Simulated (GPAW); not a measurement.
# A GW chain in GPAW: KI (Pm-3m)

Aim: the G0W0 gap of KI (Pm-3m) on LDA, step by step.

Program: GPAW 26.7.0. Level of theory: LDA and many-body steps on it, plane waves. Results are calculated unless marked as measured.

## (1) Starting point

The structure is cubic, space group Pm-3m (No. 221). Conventional cell: a = 4.291 Å, b = 4.291 Å, c = 4.291 Å, α = 90.00°, β = 90.00°, γ = 90.00°. K has 8 I at 3.72 Å nearest. I has 8 K at 3.72 Å nearest. Farther neighbours and most contacts between anions are not listed.

The cell and positions are those that the Materials Project relaxed with its own functionals (PBE, PBE+U or r2SCAN), kept fixed. This is not the form that KI usually takes at ambient conditions. Spin-orbit coupling is left out unless a step names it.

## (2) Ground state

This step: GPAW 26.7.0; DFT, LDA, plane waves, PAW.

The ground-state density comes first.

Input file run.py:

```python
import json
import numpy as np
from gpaw.mpi import world
from ase import Atoms
from gpaw import GPAW, PW, FermiDirac

atoms = Atoms(['K', 'I'],
    cell=[[4.2911966600, 0.0000000000, 0.0000000000],
      [0.0000000000, 4.2911966600, 0.0000000000],
      [0.0000000000, 0.0000000000, 4.2911966600]],
    scaled_positions=[[0.0000000000, 0.0000000000, 0.0000000000],
      [0.5000000000, 0.5000000000, 0.5000000000]],
    pbc=(True, True, True))
calc = GPAW(mode=PW(450),
    xc='LDA',
    kpts={'size': (6, 6, 6), 'gamma': True},
    occupations=FermiDirac(0.001),
    nbands=-7,
    convergence={'density': 1e-6, 'bands': -3},
    maxiter=100,
    txt='gs.txt')
atoms.calc = calc
res = {'energy': atoms.get_potential_energy()}
kpts = calc.get_ibz_k_points()
res['kpts'] = kpts
res['eigenvalues'] = [calc.get_eigenvalues(kpt=k) for k in range(len(kpts))]
res['n_electrons'] = calc.get_number_of_electrons()
calc.write('gs.gpw')

if world.rank == 0:
    with open('result.json', 'w') as f:
        json.dump(res, f, default=lambda x: x.tolist())
```

Run with:

```
> mpirun -n 4 gpaw python run.py
```

Numbers of over 12 decimals in the logs are rounded to 6 here.

Log:

```text
__  _  _
 | _ |_)|_||  |
 |__||  | ||/\| - 26.7.0

Input parameters:
  mode=PW(ecut=450.000000),
  convergence={'density': 1e-06, 'bands': -3},
  kpts=MonkhorstPack(size=(6, 6, 6), gamma=True),
  maxiter=100,
  nbands=-7,
  occupations=Occupations(name='fermi-dirac', width=0.001, fixmagmom=False),
  xc=XC(name='LDA')
  [... matrices ...]
Diagonalizing LCAO Hamiltonian
Converting LCAO to pw mode
    .----------.
   /|          |
  / |          |
 *  |          |
 |  |   I      |
 |  .----------.
 | /          /
 |/          /
 K----------*

Atoms  # Å, Bohr magnetons
|   | symbol |        x |        y |        z |    initial magnetic moments |
| 0 |      K | 0.000000 | 0.000000 | 0.000000 | ( 0.0000,  0.0000,  0.0000) |
| 1 |      I | 2.145598 | 2.145598 | 2.145598 | ( 0.0000,  0.0000,  0.0000) |

Unit cell  # Å
| periodic |        x |        y |        z |  lengths |    angles |
|      yes | 4.291197 | 0.000000 | 0.000000 | 4.291197 | 90.000000 |
|      yes | 0.000000 | 4.291197 | 0.000000 | 4.291197 | 90.000000 |
|      yes | 0.000000 | 0.000000 | 4.291197 | 4.291197 | 90.000000 |

Number of symmetries: 48
Symmetry operations  # r_c * U_cc + t_c -> r_c
|    | kind |            matrix            |
|  0 |  E   |  1, 0, 0,  0, 1, 0,  0, 0, 1 |
|  1 |  σ   |  1, 0, 0,  0, 1, 0,  0, 0,-1 |
|  2 |  σ   |  1, 0, 0,  0, 0, 1,  0, 1, 0 |
|  3 |  C4  |  1, 0, 0,  0, 0, 1,  0,-1, 0 |
|  4 |  C4  |  1, 0, 0,  0, 0,-1,  0, 1, 0 |
|  5 |  σ   |  1, 0, 0,  0, 0,-1,  0,-1, 0 |
|  6 |  σ   |  1, 0, 0,  0,-1, 0,  0, 0, 1 |
|  7 |  C2  |  1, 0, 0,  0,-1, 0,  0, 0,-1 |
|  8 |  σ   |  0, 1, 0,  1, 0, 0,  0, 0, 1 |
|  9 |  C2  |  0, 1, 0,  1, 0, 0,  0, 0,-1 |
| 10 |  C3  |  0, 1, 0,  0, 0, 1,  1, 0, 0 |
| 11 |  S6  |  0, 1, 0,  0, 0, 1, -1, 0, 0 |
| 12 |  S6  |  0, 1, 0,  0, 0,-1,  1, 0, 0 |
| 13 |  C3  |  0, 1, 0,  0, 0,-1, -1, 0, 0 |
| 14 |  C4  |  0, 1, 0, -1, 0, 0,  0, 0, 1 |
| 15 |  S4  |  0, 1, 0, -1, 0, 0,  0, 0,-1 |
| 16 |  C3  |  0, 0, 1,  1, 0, 0,  0, 1, 0 |
| 17 |  S6  |  0, 0, 1,  1, 0, 0,  0,-1, 0 |
| 18 |  σ   |  0, 0, 1,  0, 1, 0,  1, 0, 0 |
| 19 |  C4  |  0, 0, 1,  0, 1, 0, -1, 0, 0 |
| 20 |  C2  |  0, 0, 1,  0,-1, 0,  1, 0, 0 |
| 21 |  S4  |  0, 0, 1,  0,-1, 0, -1, 0, 0 |
| 22 |  S6  |  0, 0, 1, -1, 0, 0,  0, 1, 0 |
| 23 |  C3  |  0, 0, 1, -1, 0, 0,  0,-1, 0 |
| 24 |  S6  |  0, 0,-1,  1, 0, 0,  0, 1, 0 |
| 25 |  C3  |  0, 0,-1,  1, 0, 0,  0,-1, 0 |
| 26 |  C4  |  0, 0,-1,  0, 1, 0,  1, 0, 0 |
| 27 |  σ   |  0, 0,-1,  0, 1, 0, -1, 0, 0 |
| 28 |  S4  |  0, 0,-1,  0,-1, 0,  1, 0, 0 |
| 29 |  C2  |  0, 0,-1,  0,-1, 0, -1, 0, 0 |
| 30 |  C3  |  0, 0,-1, -1, 0, 0,  0, 1, 0 |
| 31 |  S6  |  0, 0,-1, -1, 0, 0,  0,-1, 0 |
| 32 |  C4  |  0,-1, 0,  1, 0, 0,  0, 0, 1 |
| 33 |  S4  |  0,-1, 0,  1, 0, 0,  0, 0,-1 |
| 34 |  S6  |  0,-1, 0,  0, 0, 1,  1, 0, 0 |
| 35 |  C3  |  0,-1, 0,  0, 0, 1, -1, 0, 0 |
| 36 |  C3  |  0,-1, 0,  0, 0,-1,  1, 0, 0 |
| 37 |  S6  |  0,-1, 0,  0, 0,-1, -1, 0, 0 |
| 38 |  σ   |  0,-1, 0, -1, 0, 0,  0, 0, 1 |
| 39 |  C2  |  0,-1, 0, -1, 0, 0,  0, 0,-1 |
| 40 |  σ   | -1, 0, 0,  0, 1, 0,  0, 0, 1 |
| 41 |  C2  | -1, 0, 0,  0, 1, 0,  0, 0,-1 |
| 42 |  C2  | -1, 0, 0,  0, 0, 1,  0, 1, 0 |
| 43 |  S4  | -1, 0, 0,  0, 0, 1,  0,-1, 0 |
| 44 |  S4  | -1, 0, 0,  0, 0,-1,  0, 1, 0 |
| 45 |  C2  | -1, 0, 0,  0, 0,-1,  0,-1, 0 |
| 46 |  C2  | -1, 0, 0,  0,-1, 0,  0, 0, 1 |
| 47 |  i   | -1, 0, 0,  0,-1, 0,  0, 0,-1 |

BZ-sampling:
  Number of BZ points: 216
  Number of IBZ points: 20

  Monkhorst-Pack size: [6, 6, 6]
  Monkhorst-Pack shift: [0.083333, 0.083333, 0.083333]

K-points  # in reciprocal-cell coordinates
|     |                                coordinates |     weight |
|   0 | (  0.00000000,   0.00000000,   0.00000000) | 0.00462963 |
|   1 | (  0.16666667,   0.00000000,   0.00000000) | 0.02777778 |
|   2 | (  0.16666667,   0.16666667,   0.00000000) | 0.05555556 |
|   3 | (  0.16666667,   0.16666667,   0.16666667) | 0.03703704 |
|   4 | (  0.33333333,   0.00000000,   0.00000000) | 0.02777778 |
|   5 | (  0.33333333,   0.16666667,   0.00000000) | 0.11111111 |
|   6 | (  0.33333333,   0.16666667,   0.16666667) | 0.11111111 |
|   7 | (  0.33333333,   0.33333333,   0.00000000) | 0.05555556 |
|   8 | (  0.33333333,   0.33333333,   0.16666667) | 0.11111111 |
|   9 | (  0.33333333,   0.33333333,   0.33333333) | 0.03703704 |
| ... |                                            |            |
|  19 | (  0.50000000,   0.50000000,   0.50000000) | 0.00462963 |

Plane wave coefficients: 1743
Cutoff: 450.000000 eV

Spin-components: 1 (collinear spins)
Bands:           15
Projectors:      10
Spin-degeneracy: 2
Datatype:        complex128

  Storage: CPU
  Wave functions: 8_366_400 bytes (2_091_600 per core)
  Projectors: 11_712_960 bytes (2_928_240 per core)
  [... matrices ...]
Parallelization:
  kpt:    4
  domain: 1
  band:   1

Density:
  Valence electrons: 16.0
  Components: 1
  Grid points: [21 21 21]
  Charge: 0.0  # |e|

Potential:
  Grid points: [21 21 21]

species:
  K:
    name:    Potassium
    Z:       19.0
    valence: 9
    core:    10
    charge:  0.0  # [|e|]
    compensation charges:
      type: gauss
      rc: 0.35  # [Å]
      lmax: 2
    cutoffs:
      filter: 1.91  # [Å]
      core: 1.27  # [Å]
    projectors
    | kind |    occ | energy [eV] | rcut [Å] |
    |   3s |  2.000 |     -35.177 |    1.122 |
    |   4s |  1.000 |      -2.428 |    1.122 |
    |   3p |  6.000 |     -18.839 |    1.106 |
    |    p |        |       8.373 |    1.106 |
    |    d |        |       0.000 |    0.937 |

    Using partial waves for K as LCAO basis

  I:
    name:    Iodine
    Z:       53.0
    valence: 7
    core:    46
    charge:  0.0  # [|e|]
    compensation charges:
      type: gauss
      rc: 0.37  # [Å]
      lmax: 2
    cutoffs:
      filter: 2.06  # [Å]
      core: 2.90  # [Å]
    projectors
    | kind |    occ | energy [eV] | rcut [Å] |
    |   5s |  2.000 |     -17.626 |    1.164 |
    |   5p |  5.000 |      -7.241 |    1.164 |
    |    s |        |       9.585 |    1.164 |
    |    p |        |      19.970 |    1.164 |
    |    d |        |       0.000 |    1.164 |

    Using partial waves for I as LCAO basis

Reference energy: -209724.155214  # eV

eigensolver:
  PPCG
  Converge bands: -3
  niter=2

density mixing:
  MSR1-Mixer
  Pratt-step length: 0.05
  Maximum mixing coefficient: 0.75
  Old densities: 10
  SVD Regularization: 0.005
  Good broyden scale: 1.0
  Trust region scale: 1.0
  Backstep threshold: 4.0
  History deletion threshold: 6.0
  Fourier metric: weight=20.0, sigma=0.015

occupation numbers:
  Fermi-Dirac:
    width: 0.0010  # eV

poisson solver:
  ecut: 3600.000000  # eV

xc functional:
  name: None

Initialization done in: 1.026 s

convergence criteria:
- Maximum integral of absolute [dens]ity change: 1e-06 electrons / valence electron
- Maximum [total energy] change in last 3 cyles: 0.0005 eV / valence electron
- Maximum integral of absolute [eigenst]ate change: 4e-08 eV^2 / valence electron
maximum number of iterations: 100

SCF iterations
|iter     |     time |      energy | eigst |  dens |
|iter:   1|  |   -6.364621 | +1.40 |       |
|iter:   2|  |   -6.347526 | +0.49 | -1.38 |
|iter:   3|  |   -6.239435 | -0.17 | -1.41 |
|iter:   4|  |   -6.234749 | -0.86 | -1.76 |
|iter:   5|  |   -6.234483c| -1.87 | -2.22 |
|iter:   6|  |   -6.234484c| -2.59 | -3.00 |
|iter:   7|  |   -6.234484c| -2.99 | -3.72 |
|iter:   8|  |   -6.234484c| -3.48 | -4.35 |
|iter:   9|  |   -6.234484c| -3.80 | -5.65 |
|iter:  10|  |   -6.234484c| -4.21 | -6.04c|
|iter:  11|  |   -6.234484c| -4.86 | -7.40c|
|iter:  12|  |   -6.234484c| -5.98 | -8.02c|
|iter:  13|  |   -6.234484c| -6.66 | -9.27c|
|iter:  14|  |   -6.234484c| -7.50c| -9.63c|

Converged in 14 steps
SCF loop duration: 3.097 s (0.221 s/step)
Energy contributions relative to reference atoms: (reference = -209724.155214)
  [... matrices ...]
Energy contributions:
  Kinetic:           1.611721
  Coulomb:          -1.313573
  Zero:             -0.652806
  External:          0.000000
  Xc:               -5.879827
  Entropy:          -0.000000
  Spinorbit:         0.000000
  ----------------------------
  Free energy:      -6.234484
  Extrapolated:     -6.234484

dipole moment: (-15.592199, -15.592199, -15.592199)  # |e|*Ang

Fermi level: 2.953
Eigenvalues  # (at kpt = [0.000, 0.000, 0.000])
| band index |      eig [eV] | occ [0-2] |
|          0 |       -27.417 |     2.000 |
|          1 |       -11.098 |     2.000 |
|          2 |       -11.098 |     2.000 |
|          3 |       -11.098 |     2.000 |
|          4 |        -9.644 |     2.000 |
|          5 |         1.234 |     2.000 |
|          6 |         1.234 |     2.000 |
|          7 |         1.234 |     2.000 |
|          8 |         4.599 |     0.000 |
|          9 |         6.168 |     0.000 |
|         10 |         6.168 |     0.000 |
|         11 |         9.812 |     0.000 |
|         12 |         9.812 |     0.000 |
|         13 |         9.812 |     0.000 |
|         14 |        11.964 |     0.000 |

Gap: 2.996 eV
Transition (v -> c):
  (s=0, k=16, n=7, [0.50, 0.50, 0.00]) -> (s=0, k=0, n=8, [0.00, 0.00, 0.00])
Direct/indirect transitions are different
Direct gap: 3.365 eV
Transition at: (s=0, k=0, n=7, [0.00, 0.00, 0.00])
# Writing to gs.gpw (mode='')
  [... matrices ...]
```

It took 5.9 s on 4 MPI ranks of Arm Neoverse V1, shared host; peak memory 0.6 GiB.

This step gave:

```
total energy               : -6.234 eV
gap                        : 2.996 eV
k of the valence top       : 0.5, 0.5, 0
k of the conduction bottom : 0, 0, 0
least direct gap           : 3.365 eV
```

The gap is indirect, with the least direct gap 0.37 eV higher.

## (3) Empty states on the mesh, 4×4×4 mesh, 373 bands

The sums over transitions need many empty states on a uniform mesh; this step solves for them.

Input file run.py:

```python
import json
import numpy as np
from gpaw.mpi import world
from gpaw import GPAW

calc = GPAW('gs.gpw').fixed_density(kpts={'size': (4, 4, 4), 'gamma': True},
    parallel={'domain': 1, 'band': 1},
    txt='nscf.txt')
calc.diagonalize_full_hamiltonian(nbands=373)
calc.write('full.gpw', mode='all')
res = {}
kpts = calc.get_ibz_k_points()
res['kpts'] = kpts
res['eigenvalues'] = [calc.get_eigenvalues(kpt=k) for k in range(len(kpts))]
res['n_electrons'] = calc.get_number_of_electrons()

if world.rank == 0:
    with open('result.json', 'w') as f:
        json.dump(res, f, default=lambda x: x.tolist())
```

Run with:

```
> mpirun -n 4 gpaw python run.py
```

Log:

```text
Diagonalizing LCAO Hamiltonian
Converting LCAO to pw mode
convergence criteria:
- Maximum integral of absolute [eigenst]ate change: 4e-08 eV^2 / valence electron
maximum number of iterations: 100

SCF iterations
|iter     |     time |      energy | eigst |  dens |
|iter:   1|  |             | +1.35 |       |
|iter:   2|  |             | +0.62 |       |
|iter:   3|  |             | +0.06 |       |
[...]
|iter:  16|  |             | -7.02 |       |
|iter:  17|  |             | -7.32 |       |
|iter:  18|  |             | -7.53c|       |
SCF steps: 18
  __  _  _
 | _ |_)|_||  |
 |__||  | ||/\| - 26.7.0

Input parameters:
  mode=PW(ecut=450.000000),
  convergence={'density': 1e-06, 'bands': -3},
  gpts=array([21, 21, 21]),
  kpts=MonkhorstPack(size=(4, 4, 4), gamma=True),
  maxiter=100,
  nbands=15,
  occupations=Occupations(name='fermi-dirac', width=0.001, fixmagmom=False),
  parallel={'domain': 1, 'band': 1},
  xc=XC(name='LDA')
Matrix size: 1747x1747
# Writing to full.gpw (mode='all')
  [... matrices ...]

timing:  # [seconds]
  Total: 16.449  # ━━━━━━━━━━━━━━━━━━━━━━━━━━━━━━━━━━━━━━━━━━━━━━━━━━━━━━━━━━
```

It took 21 s on 4 MPI ranks; peak memory 1.6 GiB.

Numbers from this step:

```
gap                                                           : 2.996 eV
k of the valence top                                          : 0.5, 0.5, 0
k of the conduction bottom                                    : 0, 0, 0
least direct gap                                              : 3.365 eV
k points computed                                             : 10
lowest point of the top converged band, above the valence top : 152.7140 eV
```

On this mesh the gap is 2.996 eV.

## (4) Screening and self-energy, 4×4×4 mesh, 168 bands, screening to 96 eV

Now the one-shot GW correction: screening in the RPA, then the self-energy of the levels asked for.

This step: G0W0 on LDA, plane waves, PAW.

Input file run.py:

```python
import json
import numpy as np
from gpaw.mpi import world
from gpaw.response.g0w0 import G0W0

gw = G0W0('full.gpw',
    filename='gw',
    kpts=[0, 7],
    bands=(6, 10),
    ecut=96,
    nbands=168,
    integrate_gamma='WS',
    ppa=True)
gw.calculate()
res = {mode: {k: v for k, v in r.items() if k != 'sigma_eskwn'}
       for mode, r in gw.all_results.items()}

if world.rank == 0:
    with open('result.json', 'w') as f:
        json.dump(res, f, default=lambda x: x.tolist())
```

Run with:

```
> mpirun -n 4 gpaw python run.py
```

Log:

```text
Using integrator: PointIntegrator
FrequencyGridDescriptor(from 0.000+0.000j to 0.000+27.211j eV, 2 points)
Nonperiodic BCs:  [False False False]
Using integrator: PointIntegrator
FrequencyGridDescriptor(from 0.000+0.000j to 0.000+27.211j eV, 2 points)
Nonperiodic BCs:  [False False False]
  ___  _ _ _
 |   || | | |
 | | || | | |
 |__ ||_____|
 |___|

BZ k-points: Symmetries present (total): 48

  [... matrices ...]
64 k-points: 4 x 4 x 4 Monkhorst-Pack grid + [1/8,1/8,1/8]
10 k-points in the irreducible part of the Brillouin zone
       k-points in crystal coordinates                weights
   0:     0.00000000    0.00000000    0.00000000          1/64
   1:     0.25000000    0.00000000    0.00000000          6/64
   2:     0.25000000    0.25000000    0.00000000         12/64
   3:     0.25000000    0.25000000    0.25000000          8/64
   4:     0.50000000    0.00000000    0.00000000          3/64
   5:     0.50000000    0.25000000    0.00000000         12/64
   6:     0.50000000    0.25000000    0.25000000         12/64
   7:     0.50000000    0.50000000    0.00000000          3/64
   8:     0.50000000    0.50000000    0.25000000          6/64
   9:     0.50000000    0.50000000    0.50000000          1/64

Distributing spins, k-points and bands (1 x 2 x 4) over 4 processes
Number of blocks: 1

Quasi particle states:
k-points (IBZ indices): [0, 7]
Band range: (6, 10)
  [... matrices ...]
Computational parameters:
Plane wave cut-off: 96 eV
Number of bands: 168
Coulomb cutoff: None
Broadening: 0.1 eV

fxc modes: GW
Kernel: RPA
Using Godby-Needs plasmon-pole approximation:
  Fitting energy: i*E0, E0 = 1.000 Hartree
Summing all q:

Calculating screened Coulomb potential
No Coulomb truncation
FrequencyGridDescriptor(from 0.000+0.000j to 0.000+27.211j eV, 2 points)
Removing empty qpoint cache files...

Calculating chi0 body with:
    Ground state adapter containing:
    Number of spins: 1
    Number of kpoints: 64
    Number of irreducible kpoints: 10
    Number of completely occupied states: 8
    Number of partially occupied states: 8
    Occupied states memory: 1.130493 M / cpu

    Linear response parametrization:
    q_c: [0.0, 0.0, 0.0]
    Number of frequency points: 2
    Planewave cutoff: 96.0
    Number of bands: 168
    Number of planewaves: 171
    Broadening (eta): 1e-06
    comm.size: 4
    kncomm.size: 4
    blockcomm.size: 1

    Memory estimate of potentially large arrays:
        chi0_wGG: 0.892365 M / cpu
Integrating chi0 body.

Symmetries of q_c:
    Direct symmetries (Uq -> q): 48
    Indirect symmetries (TUq -> q): 0
In total 48 allowed symmetries.

  [... matrices ...]
10 groups of equivalent kpoints. 84.375% reduction.

Integral kind: response function
Integrating chi0 head and wings.

Symmetries of q_c:
    Direct symmetries (Uq -> q): 48
    Indirect symmetries (TUq -> q): 0
In total 48 allowed symmetries.

  [... matrices ...]
10 groups of equivalent kpoints. 84.375% reduction.

Integral kind: response function wings

Calculating chi0 body with:
    Ground state adapter containing:
    Number of spins: 1
    Number of kpoints: 64
    Number of irreducible kpoints: 10
    Number of completely occupied states: 8
    Number of partially occupied states: 8
    Occupied states memory: 1.130493 M / cpu

[... the further q-points ...]

Results:
f:      Occupation numbers
eps:     KS-eigenvalues [eV]
vxc:     KS vxc [eV]
exx:     Exact exchange [eV]
sigma:   Self-energies [eV]
dsigma:  Self-energy derivatives
Z:       Renormalization factors
qp:      QP-energies [eV]

k-point 0 (0): (0.000, 0.000, 0.000)                GW
band       f     eps     vxc     exx   sigma  dsigma       Z      qp
                                                                   GW
   6   1.000   1.234 -14.462 -17.222   1.420  -0.231   0.812   0.145
   7   1.000   1.234 -14.462 -17.222   1.420  -0.231   0.812   0.145
   8   0.000   4.599  -9.372  -5.125  -3.107  -0.178   0.849   5.567
   9   0.000   6.168  -8.356  -3.816  -3.215  -0.182   0.846   7.289

k-point 1 (7): (0.500, 0.500, 0.000)                GW
band       f     eps     vxc     exx   sigma  dsigma       Z      qp
                                                                   GW
   6   1.000  -0.140 -12.964 -16.278   1.706  -0.247   0.802  -1.430
   7   1.000   1.603 -14.958 -17.579   1.360  -0.229   0.814   0.577
   8   0.000   5.270  -8.069  -3.832  -3.152  -0.179   0.848   6.189
   9   0.000   7.097  -9.798  -4.868  -3.306  -0.185   0.844   8.468
```

Elapsed: 45 s, on 4 MPI ranks; peak memory 1.1 GiB.

Numbers from this step:

| Property | Result |
| --- | --- |
| G0W0 gap on the points computed | 4.990 eV |
| least direct G0W0 gap on the computed points | 5.422 eV |
| Z at the valence top | 0.8138 |
| Z at the conduction bottom | 0.8488 |
| starting gap on the mesh | 2.996 eV |
| k of the valence top | 0.5, 0.5, 0 |
| k of the conduction bottom | 0, 0, 0 |

The gap on the mesh goes from 3.00 eV to 4.99 eV, a correction of +1.99 eV.

Limits: finite bands, cutoff and mesh; no spin-orbit coupling. v1 is the top filled band, c1 the lowest empty one. Levels before and after the correction, in eV, zero at the valence-band top of each column:

```csv
,conduction bottom,valence top
Kohn-Sham,3.00,0.00
G0W0,4.99,0.00
```

|  | level | energy (eV) |
| --- | --- | --- |
| Kohn-Sham | Γ v2-v1 | -0.369 |
| Kohn-Sham | Γ c1 | 2.996 |
| Kohn-Sham | Γ c2 | 4.565 |
| Kohn-Sham | (0.5 0.5 0) v2 | -1.743 |
| Kohn-Sham | (0.5 0.5 0) v1 | 0.000 |
| Kohn-Sham | (0.5 0.5 0) c1 | 3.667 |
| Kohn-Sham | (0.5 0.5 0) c2 | 5.494 |
| G0W0 | Γ v2-v1 | -0.432 |
| G0W0 | Γ c1 | 4.990 |
| G0W0 | Γ c2 | 6.712 |
| G0W0 | (0.5 0.5 0) v2 | -2.007 |
| G0W0 | (0.5 0.5 0) v1 | 0.000 |
| G0W0 | (0.5 0.5 0) c1 | 5.613 |
| G0W0 | (0.5 0.5 0) c2 | 7.892 |

## (5) Where the time went

Times are wall times on 4 MPI ranks of Arm Neoverse V1, shared host, good to a factor of about two.

```csv
step,time,share,memory (GiB)
ground state,5.9 s,8 %,0.6
empty states on the mesh,21 s,29 %,1.6
screening and self-energy,45 s,62 %,1.1
```

## (6) Results

```json
{
  "LDA gap": "3.00 eV, indirect",
  "G0W0 gap on the mesh": "4.99 eV",
  "GW settings": "4×4×4 mesh, 168 bands, screening to 96 eV, Godby-Needs plasmon pole",
  "known limits": "not at the basis limit; no spin-orbit coupling"
}
```

In words: G0W0 moves the gap on the mesh from 3.00 eV to 4.99 eV (+1.99 eV), with Z of 0.81 and 0.85 at the edges. Only 2 of the mesh's irreducible points were corrected, so a valley elsewhere could overtake. The dearest step here is «screening and self-energy». Bands and cutoff are finite, so the gap is not at the basis limit. The miss can reach some tenths of an eV and take either sign; the mesh is an error of its own. These stock PAW sets were not made for GW; the filled d or f shell of I lies in the frozen core, which bears on start and correction. In the G0W0 run levels were corrected at 2 k points alone, so a gap called «on the mesh» is the least over those, and an edge elsewhere would be missed. The many-body steps are scalar-relativistic: spin-orbit coupling is not in them.

[Paths, hosts, dates, memory and timing lines, banners, echoed tables and standing remarks are left out of the program output.]

[Logs are printed without paths, hosts, clocks, repeated set-up lines and the standing remarks that a program may print on its own settings, such as how far it seeks lower states.]

[Runs of the session that timed out or met a known fault of the program may be left out.]

[Hosts, paths, dates, database ids (printed as entryN), source tags and the programs' standing remarks are cut or masked in the printed files.]
